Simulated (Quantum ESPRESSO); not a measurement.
**SrFeO3: magnetism against volume**

Wanted: the trend of the moments of SrFeO3 with volume.

Method: PBE with U = 4.5 eV on Fe d (ortho-atomic projectors); plane waves with GBRV 1.5 PBE potentials, no spin-orbit coupling, in Quantum ESPRESSO 7.5.

### Step 1. The structure

The structure is cubic, space group Pm-3m (No. 221). The conventional cell has a = 3.829 Å, b = 3.829 Å, c = 3.829 Å, α = 90.00°, β = 90.00°, γ = 90.00°. Nearest to Sr lie 12 O at 2.71 Å. Nearest to Fe lie 6 O at 1.91 Å. Nearest to O lie 2 Fe at 1.91 Å and 4 Sr at 2.71 Å. Farther neighbours and most contacts between anions are not listed.

The cell comes from Materials Project 2023-11-01, a database of computed structures, and need not be the stable phase.

### Step 2. Volume 0.92, ferro +

All lengths scale alike; the factor is that of the volume. Atoms keep their fractional places. Seeded atoms are those given a starting moment.

Input file pw.in:

```
&CONTROL
  calculation = 'scf'
  prefix = 'pwscf'
  outdir = './tmp'
  pseudo_dir = './pseudo'
  disk_io = 'nowf'
  tprnfor = .true.
  tstress = .true.
/
&SYSTEM
  ibrav = 0
  nat = 5
  ntyp = 3
  ecutwfc = 40
  ecutrho = 280
  nbnd = 33
  occupations = 'smearing'
  smearing = 'fd'
  degauss = 0.00367493
  nspin = 2
  starting_magnetization(1) = 0
  starting_magnetization(2) = 0.25
  starting_magnetization(3) = 0
/
&ELECTRONS
  conv_thr = 1d-08
  electron_maxstep = 150
  mixing_beta = 0.3
/
ATOMIC_SPECIES
Sr     87.6200 sr_pbe_v1.uspp.F.UPF
Fe     55.8450 fe_pbe_v1.5.uspp.F.UPF
O      15.9990 o_pbe_v1.2.uspp.F.UPF
CELL_PARAMETERS angstrom
   3.7238615130    0.0000000000    0.0000000000
   0.0000000000    3.7238615130    0.0000000000
   0.0000000000    0.0000000000    3.7238615130
ATOMIC_POSITIONS crystal
Sr      0.0000000000    0.0000000000    0.0000000000
Fe      0.5000000000    0.5000000000    0.5000000000
O       0.0000000000    0.5000000000    0.5000000000
O       0.5000000000    0.0000000000    0.5000000000
O       0.5000000000    0.5000000000    0.0000000000
K_POINTS automatic
6 6 6 0 0 0
HUBBARD {ortho-atomic}
U Fe-3d 4.5000
```

Run with:

```sh
$ OMP_NUM_THREADS=1 mpirun -n 2 pw.x -nk 2 -in pw.in > pw.out
```

What it wrote:

```text
Program PWSCF v.7.5 starts

     Message from routine setup:
     using ibrav=0 with symmetry is DISCOURAGED, use correct ibrav instead

     K-points division:     npool     =       2
     Subspace diagonalization in iterative solution of the eigenvalue problem:

     bravais-lattice index     =            0
     lattice parameter (alat)  =       7.0371  a.u.
     unit-cell volume          =     348.4794 (a.u.)^3
     number of atoms/cell      =            5
     number of atomic types    =            3
     number of electrons       =        44.00
     number of Kohn-Sham states=           33
     kinetic-energy cutoff     =      40.0000  Ry
     charge density cutoff     =     280.0000  Ry
     scf convergence threshold =      1.0E-08
     mixing beta               =       0.3000
     number of iterations used =            8  plain     mixing
     Exchange-correlation= SLA  PW   PBE  PBE
                           (   1   4   3   4   0   0   0)
     Hubbard projectors: ortho-atomic
     Hubbard parameters of DFT+U (Dudarev formulation) in eV:
     U(Fe-3d) =  4.5000

     Internal variables: lda_plus_u =T, lda_plus_u_kind = 0

     Internal variables: orbital_resolved =F, hub_pot_fix =F, apply_U = F

     celldm(1)=   7.037078  celldm(2)=   0.000000  celldm(3)=   0.000000
     celldm(4)=   0.000000  celldm(5)=   0.000000  celldm(6)=   0.000000

     crystal axes: (cart. coord. in units of alat)
               a(1) = (   1.000000   0.000000   0.000000 )
               a(2) = (   0.000000   1.000000   0.000000 )
               a(3) = (   0.000000   0.000000   1.000000 )

     reciprocal axes: (cart. coord. in units 2 pi/alat)
               b(1) = (  1.000000  0.000000  0.000000 )
               b(2) = (  0.000000  1.000000  0.000000 )
               b(3) = (  0.000000  0.000000  1.000000 )

     PseudoPot. # 1 for Sr read from file:
     sr_pbe_v1.uspp.F.UPF
     Pseudo is Ultrasoft + core correction, Zval = 10.0

     PseudoPot. # 2 for Fe read from file:
     fe_pbe_v1.5.uspp.F.UPF
     Pseudo is Ultrasoft + core correction, Zval = 16.0

     PseudoPot. # 3 for O  read from file:
     o_pbe_v1.2.uspp.F.UPF
     Pseudo is Ultrasoft + core correction, Zval =  6.0

     atomic species   valence    mass     pseudopotential
     Sr               10.00    87.62000     Sr( 1.00)
     Fe               16.00    55.84500     Fe( 1.00)
     O                 6.00    15.99900     O ( 1.00)

     Starting magnetic structure
     atomic species   magnetization
     Sr              0.000
     Fe              0.250
     O               0.000

     48 Sym. Ops., with inversion, found

   Cartesian axes

     site n.     atom                  positions (alat units)
         1        Sr     tau(   1) = (   0.0000000   0.0000000   0.0000000  )
         2        Fe     tau(   2) = (   0.5000000   0.5000000   0.5000000  )
         3        O      tau(   3) = (   0.0000000   0.5000000   0.5000000  )
         4        O      tau(   4) = (   0.5000000   0.0000000   0.5000000  )
         5        O      tau(   5) = (   0.5000000   0.5000000   0.0000000  )

     number of k points=    20  Fermi-Dirac smearing, width (Ry)=  0.0037
                       cart. coord. in units 2pi/alat
        k(    1) = (   0.0000000   0.0000000   0.0000000), wk =   0.0046296
        k(    2) = (   0.0000000   0.0000000   0.1666667), wk =   0.0277778
        k(    3) = (   0.0000000   0.0000000   0.3333333), wk =   0.0277778
        k(    4) = (   0.0000000   0.0000000  -0.5000000), wk =   0.0138889
        k(    5) = (   0.0000000   0.1666667   0.1666667), wk =   0.0555556
        [... 15 further k-points ...]

     Dense  grid:    27609 G-vectors     FFT dimensions: (  40,  40,  40)

     Smooth grid:    11837 G-vectors     FFT dimensions: (  30,  30,  30)

     Check: negative core charge=   -0.000023
     Generating pointlists ...
     new r_m :   0.2917 (alat units)  2.0526 (a.u.) for type    1
     new r_m :   0.2063 (alat units)  1.4514 (a.u.) for type    2
     new r_m :   0.2063 (alat units)  1.4514 (a.u.) for type    3

     Initial potential from superposition of free atoms

     starting charge      42.9663, renormalised to      44.0000

     negative rho (up, down):  3.336E-02 3.338E-02

     STARTING HUBBARD OCCUPATIONS:

     =================== HUBBARD OCCUPATIONS ===================
     ------------------------ ATOM    2 ------------------------
     Tr[ns(  2)] (up, down, total) =   5.00000  0.00000  5.00000
     Atomic magnetic moment for atom   2 =   5.00000
     [... lines left out ...]
     Number of occupied Hubbard levels =    5.0000

     Atomic wfc used for Hubbard projectors are orthogonalized

     Starting wfcs are   38 randomized atomic wfcs

     Self-consistent Calculation

     iteration #  1     ecut=    40.00 Ry     beta= 0.30
     Davidson diagonalization with overlap
     ethr =  1.00E-02,  avg # of iterations =  3.9

     =================== HUBBARD OCCUPATIONS ===================
     ------------------------ ATOM    2 ------------------------
     Tr[ns(  2)] (up, down, total) =   4.50215  0.47770  4.97985
     Atomic magnetic moment for atom   2 =   4.02445
     [... lines left out ...]
     Number of occupied Hubbard levels =    4.9799

     negative rho (up, down):  3.315E-02 3.316E-02

     total energy              =    -417.14372725 Ry
     estimated scf accuracy    <       1.35032241 Ry

     total magnetization       =     4.00 Bohr mag/cell
     absolute magnetization    =     4.30 Bohr mag/cell

     iteration #  2     ecut=    40.00 Ry     beta= 0.30
     Davidson diagonalization with overlap
     ethr =  3.07E-03,  avg # of iterations =  2.1

     negative rho (up, down):  3.319E-02 3.317E-02

     total energy              =    -417.36121143 Ry
     estimated scf accuracy    <       0.55999440 Ry

     total magnetization       =     3.97 Bohr mag/cell
     absolute magnetization    =     4.02 Bohr mag/cell

     [... further iterations left out ...]

     iteration # 11     ecut=    40.00 Ry     beta= 0.30
     Davidson diagonalization with overlap
     ethr =  6.53E-10,  avg # of iterations =  1.6

     negative rho (up, down):  3.408E-02 3.404E-02

     total energy              =    -417.45520017 Ry
     estimated scf accuracy    <       0.00000005 Ry

     total magnetization       =     4.02 Bohr mag/cell
     absolute magnetization    =     4.20 Bohr mag/cell

     iteration # 12     ecut=    40.00 Ry     beta= 0.30
     Davidson diagonalization with overlap
     ethr =  1.03E-10,  avg # of iterations =  1.6

     negative rho (up, down):  3.408E-02 3.404E-02

     Magnetic moment per site  (integrated on atomic sphere of radius R)
     atom   1 (R=0.292)  charge=  7.4517  magn=  0.0083
     atom   2 (R=0.206)  charge= 12.6733  magn=  3.3769
     atom   3 (R=0.206)  charge=  5.2087  magn=  0.0782
     atom   4 (R=0.206)  charge=  5.2087  magn=  0.0782
     atom   5 (R=0.206)  charge=  5.2087  magn=  0.0782

     End of self-consistent calculation

     =================== HUBBARD OCCUPATIONS ===================
     ------------------------ ATOM    2 ------------------------
     Tr[ns(  2)] (up, down, total) =   4.70731  1.02702  5.73433
     Atomic magnetic moment for atom   2 =   3.68028
     [... lines left out ...]
     Number of occupied Hubbard levels =    5.7343

     [... lines left out ...]
     the Fermi energy is    12.1057 ev

!    total energy              =    -417.45520021 Ry
     estimated scf accuracy    <          8.6E-09 Ry
     smearing contrib. (-TS)   =      -0.00048447 Ry
     internal energy E=F+TS    =    -417.45471574 Ry

     The total energy is F=E-TS. E is the sum of the following terms:
     one-electron contribution =    -190.52710787 Ry
     hartree contribution      =     121.84669399 Ry
     xc contribution           =     -69.86692148 Ry
     ewald contribution        =    -279.08101105 Ry
     Hubbard energy            =       0.17363066 Ry

     total magnetization       =     4.02 Bohr mag/cell
     absolute magnetization    =     4.20 Bohr mag/cell

     convergence has been achieved in  12 iterations

     negative rho (up, down):  3.408E-02 3.404E-02

     Forces acting on atoms (cartesian axes, Ry/au):

     atom    1 type  1   force =     0.00000000    0.00000000    0.00000000
     atom    2 type  2   force =     0.00000000    0.00000000    0.00000000
     atom    3 type  3   force =     0.00000000    0.00000000    0.00000000
     atom    4 type  3   force =     0.00000000    0.00000000    0.00000000
     atom    5 type  3   force =     0.00000000    0.00000000    0.00000000

     Total force =     0.000000     Total SCF correction =     0.000000

     Computing stress (Cartesian axis) and pressure

     negative rho (up, down):  3.408E-02 3.404E-02
          total   stress  (Ry/bohr**3)                   (kbar)     P=      274.73
   0.00186760   0.00000000   0.00000000          274.73        0.00        0.00
   0.00000000   0.00186760   0.00000000            0.00      274.73        0.00
   0.00000000   0.00000000   0.00186760            0.00        0.00      274.73

=------------------------------------------------------------------------------=
   JOB DONE.
=------------------------------------------------------------------------------=
```

Elapsed: 21 s, on 2 MPI ranks of Intel Xeon Platinum 8375C at 2.90GHz (Ice Lake), shared host; peak memory 0.31 GiB.

Spin moment in the atom's sphere by atom:

```csv
atom,spin moment in the atom's sphere (μB)
Sr1,0.01
Fe2,3.38
O3,0.08
O4,0.08
O5,0.08
```

Numbers from this step:

```
smearing term TS       : 0.006592 eV
pressure               : 27.47 GPa
magnetization          : 4.017 μB
absolute magnetization : 4.2 μB
final state            : ferromagnetic
```

### Step 3. Volume 0.92, antiferro q=(0,1/2,1/2) +-

The wavevector q is in fractions of the reciprocal vectors of the crystal's primitive cell, as the cells of these inputs are built from it; moments change sign between cells as cos(2π q·R).

Input file pw.in:

```
&CONTROL
  calculation = 'scf'
  prefix = 'pwscf'
  outdir = './tmp'
  pseudo_dir = './pseudo'
  disk_io = 'nowf'
  tprnfor = .true.
  tstress = .true.
/
&SYSTEM
  ibrav = 0
  nat = 10
  ntyp = 4
  ecutwfc = 40
  ecutrho = 280
  nbnd = 58
  occupations = 'smearing'
  smearing = 'fd'
  degauss = 0.00367493
  nspin = 2
  starting_magnetization(1) = 0
  starting_magnetization(2) = 0.25
  starting_magnetization(3) = -0.25
  starting_magnetization(4) = 0
/
&ELECTRONS
  conv_thr = 2d-08
  electron_maxstep = 150
  mixing_beta = 0.3
/
ATOMIC_SPECIES
Sr     87.6200 sr_pbe_v1.uspp.F.UPF
Fe1    55.8450 fe_pbe_v1.5.uspp.F.UPF
Fe2    55.8450 fe_pbe_v1.5.uspp.F.UPF
O      15.9990 o_pbe_v1.2.uspp.F.UPF
CELL_PARAMETERS angstrom
   3.7238615130    0.0000000000    0.0000000000
   0.0000000000    7.4477230261    0.0000000000
   0.0000000000    3.7238615130    3.7238615130
ATOMIC_POSITIONS crystal
Sr      0.0000000000    0.0000000000    0.0000000000
Sr      0.0000000000    0.5000000000    0.0000000000
Fe1     0.5000000000    0.0000000000    0.5000000000
Fe2     0.5000000000    0.5000000000    0.5000000000
O       0.0000000000    0.0000000000    0.5000000000
O       0.0000000000    0.5000000000    0.5000000000
O       0.5000000000    0.7500000000    0.5000000000
O       0.5000000000    0.2500000000    0.5000000000
O       0.5000000000    0.2500000000    0.0000000000
O       0.5000000000    0.7500000000    0.0000000000
K_POINTS automatic
6 3 6 0 0 0
HUBBARD {ortho-atomic}
U Fe1-3d 4.5000
U Fe2-3d 4.5000
```

What it wrote:

```text
     [... lines left out ...]
Program PWSCF v.7.5 starts
     [... lines left out ...]
     number of atoms/cell      =           10
     [... lines left out ...]
     number of electrons       =        88.00
     number of Kohn-Sham states=           58
     kinetic-energy cutoff     =      40.0000  Ry
     charge density cutoff     =     280.0000  Ry
     scf convergence threshold =      2.0E-08
     [... lines left out ...]
     16 Sym. Ops., with inversion, found ( 8 have fractional translation)
     [... lines left out ...]
     number of k points=    24  Fermi-Dirac smearing, width (Ry)=  0.0037
     [... lines left out ...]
     iteration # 14     ecut=    40.00 Ry     beta= 0.30
     [... lines left out ...]
     Magnetic moment per site  (integrated on atomic sphere of radius R)
     atom   1 (R=0.292)  charge=  7.4515  magn=  0.0000
     atom   2 (R=0.292)  charge=  7.4515  magn=  0.0000
     atom   3 (R=0.206)  charge= 12.6925  magn=  3.2601
     atom   4 (R=0.206)  charge= 12.6925  magn= -3.2601
     atom   5 (R=0.206)  charge=  5.2065  magn=  0.0626
     atom   6 (R=0.206)  charge=  5.2065  magn= -0.0626
     atom   7 (R=0.206)  charge=  5.2018  magn=  0.0000
     atom   8 (R=0.206)  charge=  5.2018  magn=  0.0000
     atom   9 (R=0.206)  charge=  5.2019  magn=  0.0000
     atom  10 (R=0.206)  charge=  5.2019  magn=  0.0000
     [... lines left out ...]
     Tr[ns(  3)] (up, down, total) =   4.66856  1.10585  5.77441
     [... lines left out ...]
     Tr[ns(  4)] (up, down, total) =   1.10585  4.66856  5.77441
     [... lines left out ...]
     the Fermi energy is    12.2301 ev
!    total energy              =    -834.88156448 Ry
     estimated scf accuracy    <       0.00000001 Ry
     smearing contrib. (-TS)   =      -0.00111481 Ry
     [... lines left out ...]
     total magnetization       =    -0.00 Bohr mag/cell
     absolute magnetization    =     7.65 Bohr mag/cell
     convergence has been achieved in  14 iterations
     [... lines left out ...]
     Total force =     0.000000     Total SCF correction =     0.000012
     [... lines left out ...]
          total   stress  (Ry/bohr**3)                   (kbar)     P=      271.22
     [... lines left out ...]
```

The job ended after 2.2 min (2 MPI ranks; peak memory 0.53 GiB).

Spin moment in the atom's sphere by atom:

```csv
atom,spin moment in the atom's sphere (μB)
Sr1,0.00
Sr2,0.00
Fe3,3.26
Fe4,-3.26
O5,0.06
O6,-0.06
O7,0.00
O8,0.00
O9,0.00
O10,0.00
```

This step gave:

```yaml
smearing_term_ts: 0.01517 eV
pressure: 27.12 GPa
magnetization: 0 μB
absolute_magnetization: 7.646 μB
final_state: antiferromagnetic
```

(Continued in part 2 of 2.)

[Logs and program files are shortened in this print: banners, set-up blocks, solver, clock and traceback lines can be left out without a mark of their own.]

[Logs are printed without paths, hosts, clocks, repeated set-up lines and the standing remarks that a program may print on its own settings, such as how far it seeks lower states.]

[Hosts, paths, dates, database ids (printed as entryN), source tags and the programs' standing remarks are cut or masked in the printed files.]

[Where a cell is said to come from a database of computed structures, the database is the Materials Project.]
